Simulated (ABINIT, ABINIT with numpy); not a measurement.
# BN (scaled on purpose to 0.96 of the tabulated volume): electron–phonon self-energy of the band edges in ABINIT, part 2 of 2

Aim: the zero-point and thermal shift of the gap of BN (scaled on purpose to 0.96 of the tabulated volume) in non-adiabatic Allen–Heine–Cardona theory.

ABINIT 10.8.3; DFT LDA, scalar-relativistic, plane waves, PseudoDojo norm-conserving pseudopotentials.

So far. Step 7 (Self-energy, k-mesh 16×16×16, fine mesh 16×16×16): On the mass shell the zero-point shift moves by +38 meV from the mesh before. Step 9 (The electron–phonon self-energy, k-mesh 24×24×24, fine …): On the mass shell the zero-point shift moves by +5 meV from the mesh before.

## (10) Self-energy on 24×24×24, no Fröhlich term, k-mesh 24×24×24, fine mesh 24×24×24

eph_q24-nofrohl.abi

```
# electron-phonon self-energy
optdriver 7
eph_task 4
getddb_filepath "merged_DDB"
getdvdb_filepath "merged_DVDB"
getwfk_filepath "nscf24_14o_WFK"
getpot_filepath "gso_POT"
ddb_ngqpt 4 4 4
eph_ngqpt_fine 24 24 24
eph_stern 1
eph_intmeth 1
zcut 0.01 eV
tmesh 0.0 100.0 9
gw_qprange 0
symsigma 1
eph_frohl_ntheta 0
nfreqsp 241
freqspmax 2.4 eV
prtphdos 0
mixprec 1
boxcutmin 1.1
tolwfr 1.0d-14

# basis, mesh and filling
ecut 42.0
ngkpt 24 24 24
nshiftk 1
shiftk 0.0 0.0 0.0
istwfk *1
occopt 1
nband 14
nstep 100
diemac 9.0
prtebands 0
prtgsr 0

# cell and atoms
acell 3*1.0 Angstrom
rprim 
    -1.788497983 0.0 1.788497983
    0.0 1.788497983 1.788497983
    -1.788497983 1.788497983 0.0
ntypat 2
znucl 5 7
natom 2
typat 1 2
xred 
    0.0 0.0 0.0
    0.75 0.75 0.75
pp_dirpath "./pseudo"
pseudos "B.upf, N.upf"
```

Command:

```
> OMP_NUM_THREADS=1 mpirun -n 5 abinit eph_q24-nofrohl.abi > eph_q24-nofrohl.log
```

Run time: 45 s. Hardware: 5 MPI ranks of Intel Xeon at 2.80GHz (Skylake/Cascade Lake), shared host; peak memory 0.18 GiB.

This step gave:

- zero-point shift, linearised: -294 meV
- zero-point shift on the mass shell: -350 meV
- valence shift: 171 meV, on the mass shell, 0 K
- conduction shift: -179 meV, on the mass shell, 0 K
- gap shift at 300 K: -360 meV

Bands 1 to 4 are filled; E_QP and Z are left blank where the level sits near a pole and the linearised equation fails. Self energy, by row:

```csv
T (K),k1,k2,k3,band,E_KS (eV),E_QP (eV),E_QP - E_KS (eV),Re Sigma(E_KS) (eV),Im Sigma(E_KS) (eV),Z,Fan-Migdal (eV),Debye-Waller (eV)
0,0,0,0,2,8.426,8.562,0.136,0.171,-0.003,0.796,-2.201,2.372
0,0,0,0,3,8.426,8.562,0.136,0.171,-0.003,0.796,-2.201,2.372
0,0,0,0,4,8.426,8.562,0.136,0.171,-0.003,0.796,-2.201,2.372
0,0,0,0,5,17.32,-,-,-0.338,-0.197,-,-1.844,1.506
0,0,0,0,6,17.32,-,-,-0.338,-0.197,-,-1.844,1.506
0,0,0,0,7,17.32,-,-,-0.338,-0.197,-,-1.844,1.506
300,0,0,0,2,8.426,8.565,0.139,0.176,-0.003,0.79,-2.604,2.78
300,0,0,0,3,8.426,8.565,0.139,0.176,-0.003,0.79,-2.604,2.78
300,0,0,0,4,8.426,8.565,0.139,0.176,-0.003,0.79,-2.604,2.78
300,0,0,0,5,17.32,-,-,-0.348,-0.21,-,-2.081,1.733
300,0,0,0,6,17.32,-,-,-0.348,-0.21,-,-2.081,1.733
300,0,0,0,7,17.32,-,-,-0.348,-0.21,-,-2.081,1.733
600,0,0,0,2,8.426,8.603,0.177,0.204,-0.014,0.866,-3.742,3.946
600,0,0,0,3,8.426,8.603,0.177,0.204,-0.014,0.866,-3.742,3.946
600,0,0,0,4,8.426,8.603,0.177,0.204,-0.014,0.866,-3.742,3.946
600,0,0,0,5,17.32,17.05,-0.273,-0.409,-0.273,0.669,-2.813,2.404
600,0,0,0,6,17.32,17.05,-0.273,-0.409,-0.273,0.669,-2.813,2.404
600,0,0,0,7,17.32,17.05,-0.273,-0.409,-0.273,0.669,-2.813,2.404
0,0.5,0.5,0,3,3.336,-,-,0.085,-0.2,-,-1.532,1.618
0,0.5,0.5,0,4,3.336,-,-,0.085,-0.2,-,-1.532,1.618
0,0.5,0.5,0,5,12.89,12.73,-0.158,-0.179,-0.001,0.882,-0.502,0.323
300,0.5,0.5,0,3,3.336,-,-,0.088,-0.209,-,-1.802,1.89
300,0.5,0.5,0,4,3.336,-,-,0.088,-0.209,-,-1.802,1.89
300,0.5,0.5,0,5,12.89,12.72,-0.164,-0.184,-0.002,0.892,-0.556,0.372
600,0.5,0.5,0,3,3.336,-,-,0.087,-0.248,-,-2.584,2.671
600,0.5,0.5,0,4,3.336,-,-,0.087,-0.248,-,-2.584,2.671
600,0.5,0.5,0,5,12.89,-,-,-0.214,-0.014,-,-0.73,0.516
```

Non-adiabatic Allen-Heine-Cardona theory, fixed cell. Table of shift of the fundamental gap, on the mass shell by temperature:

```csv
temperature (K),"shift of the fundamental gap, on the mass shell (meV)"
0,-350
100,-350
200,-352
300,-360
400,-374
500,-394
600,-418
700,-447
800,-477
```

This run: without the analytic Froehlich term at the zone centre.

The two runs compared:

```csv
quantity,this run,reference run on the same mesh,difference
zero-point shift on the mass shell (meV),-350,-396,46
"valence shift (meV, on the mass shell, 0 K)",171,194,-23
"conduction shift (meV, on the mass shell, 0 K)",-179,-202,23
gap shift at 300 K (meV),-360,-407,47
```

The two runs differ clearly in the valence shift: 171 meV, on the mass shell, 0 K against 194 meV, on the mass shell, 0 K.

## (11) Convergence with the mesh

This step: DFT LDA, scalar-relativistic, plane waves, PseudoDojo norm-conserving pseudopotentials (ABINIT with numpy post-processing).

Hardware: a CPU of Intel Xeon at 2.80GHz (Skylake/Cascade Lake), shared host.

Fundamental gap on each mesh; potentials interpolated from the coarse mesh. Series, by row:

```csv
mesh of the sum,Kohn-Sham gap (eV),"zero-point shift, linearised quasiparticle equation (meV)",zero-point shift on the mass shell (meV),the same without the Froehlich term at the zone centre (meV),shift at 300 K on the mass shell (meV),CPU time with the phonons (s)
4x4x4,4.462,-395,-604,-373,-610,2394
8x8x8,4.462,-384,-439,-303,-448,2408
16x16x16,4.462,-348,-401,-331,-411,2506
24x24x24,4.462,-333,-396,-350,-407,2785
```

## (12) Summary of results

```yaml
kohn_sham_gap: 4.46 eV
zero_point_shift_of_the_gap_4x4x4_wavevectors: -604 meV on the mass shell, -395 meV linearised
zero_point_shift_of_the_gap_8x8x8_wavevectors: -439 meV on the mass shell, -384 meV linearised
zero_point_shift_of_the_gap_16x16x16_wavevectors: -401 meV on the mass shell, -348 meV linearised
zero_point_shift_of_the_gap_24x24x24_wavevectors: -396 meV on the mass shell, -333 meV linearised
shift_at_300_k_densest_mesh: -407 meV
```

What this shows: Zero-point motion shifts the gap of BN (scaled on purpose to 0.96 of the tabulated volume) by -396 meV on the densest mesh, 9 % of the Kohn–Sham gap, and heating to 300 K adds -11 meV. The cell is of space group F-43m. On the densest mesh the valence top moves by +194 meV and the conduction bottom by -202 meV at 0 K. The last refinement of the mesh changed the shift by +5 meV, which is small against the shift. The Fröhlich pole makes the plain sum converge as a + b/N at large N. The last two meshes, N = 16 and 24, extrapolate to a = -388 meV, against -396 meV with the analytic term on the densest mesh; coarser meshes do not yet follow the law. Without the analytic Fröhlich term at the zone centre the densest mesh gives -350 meV against -396 meV with it. The difference is the size of the analytic term on this mesh. Thermal expansion and anharmonic terms are left out, and cutoffs and meshes are modest. On the mass shell means the self-energy taken at the Kohn–Sham level; linearised means that value times the weight Z.

[Launcher and loader lines and one remark on files are left out of these logs.]

[Logs are printed without paths, hosts, clocks, repeated set-up lines and the standing remarks that a program may print on its own settings, such as how far it seeks lower states.]

[Hosts, paths, dates, database ids (printed as entryN), source tags and the programs' standing remarks are cut or masked in the printed files.]
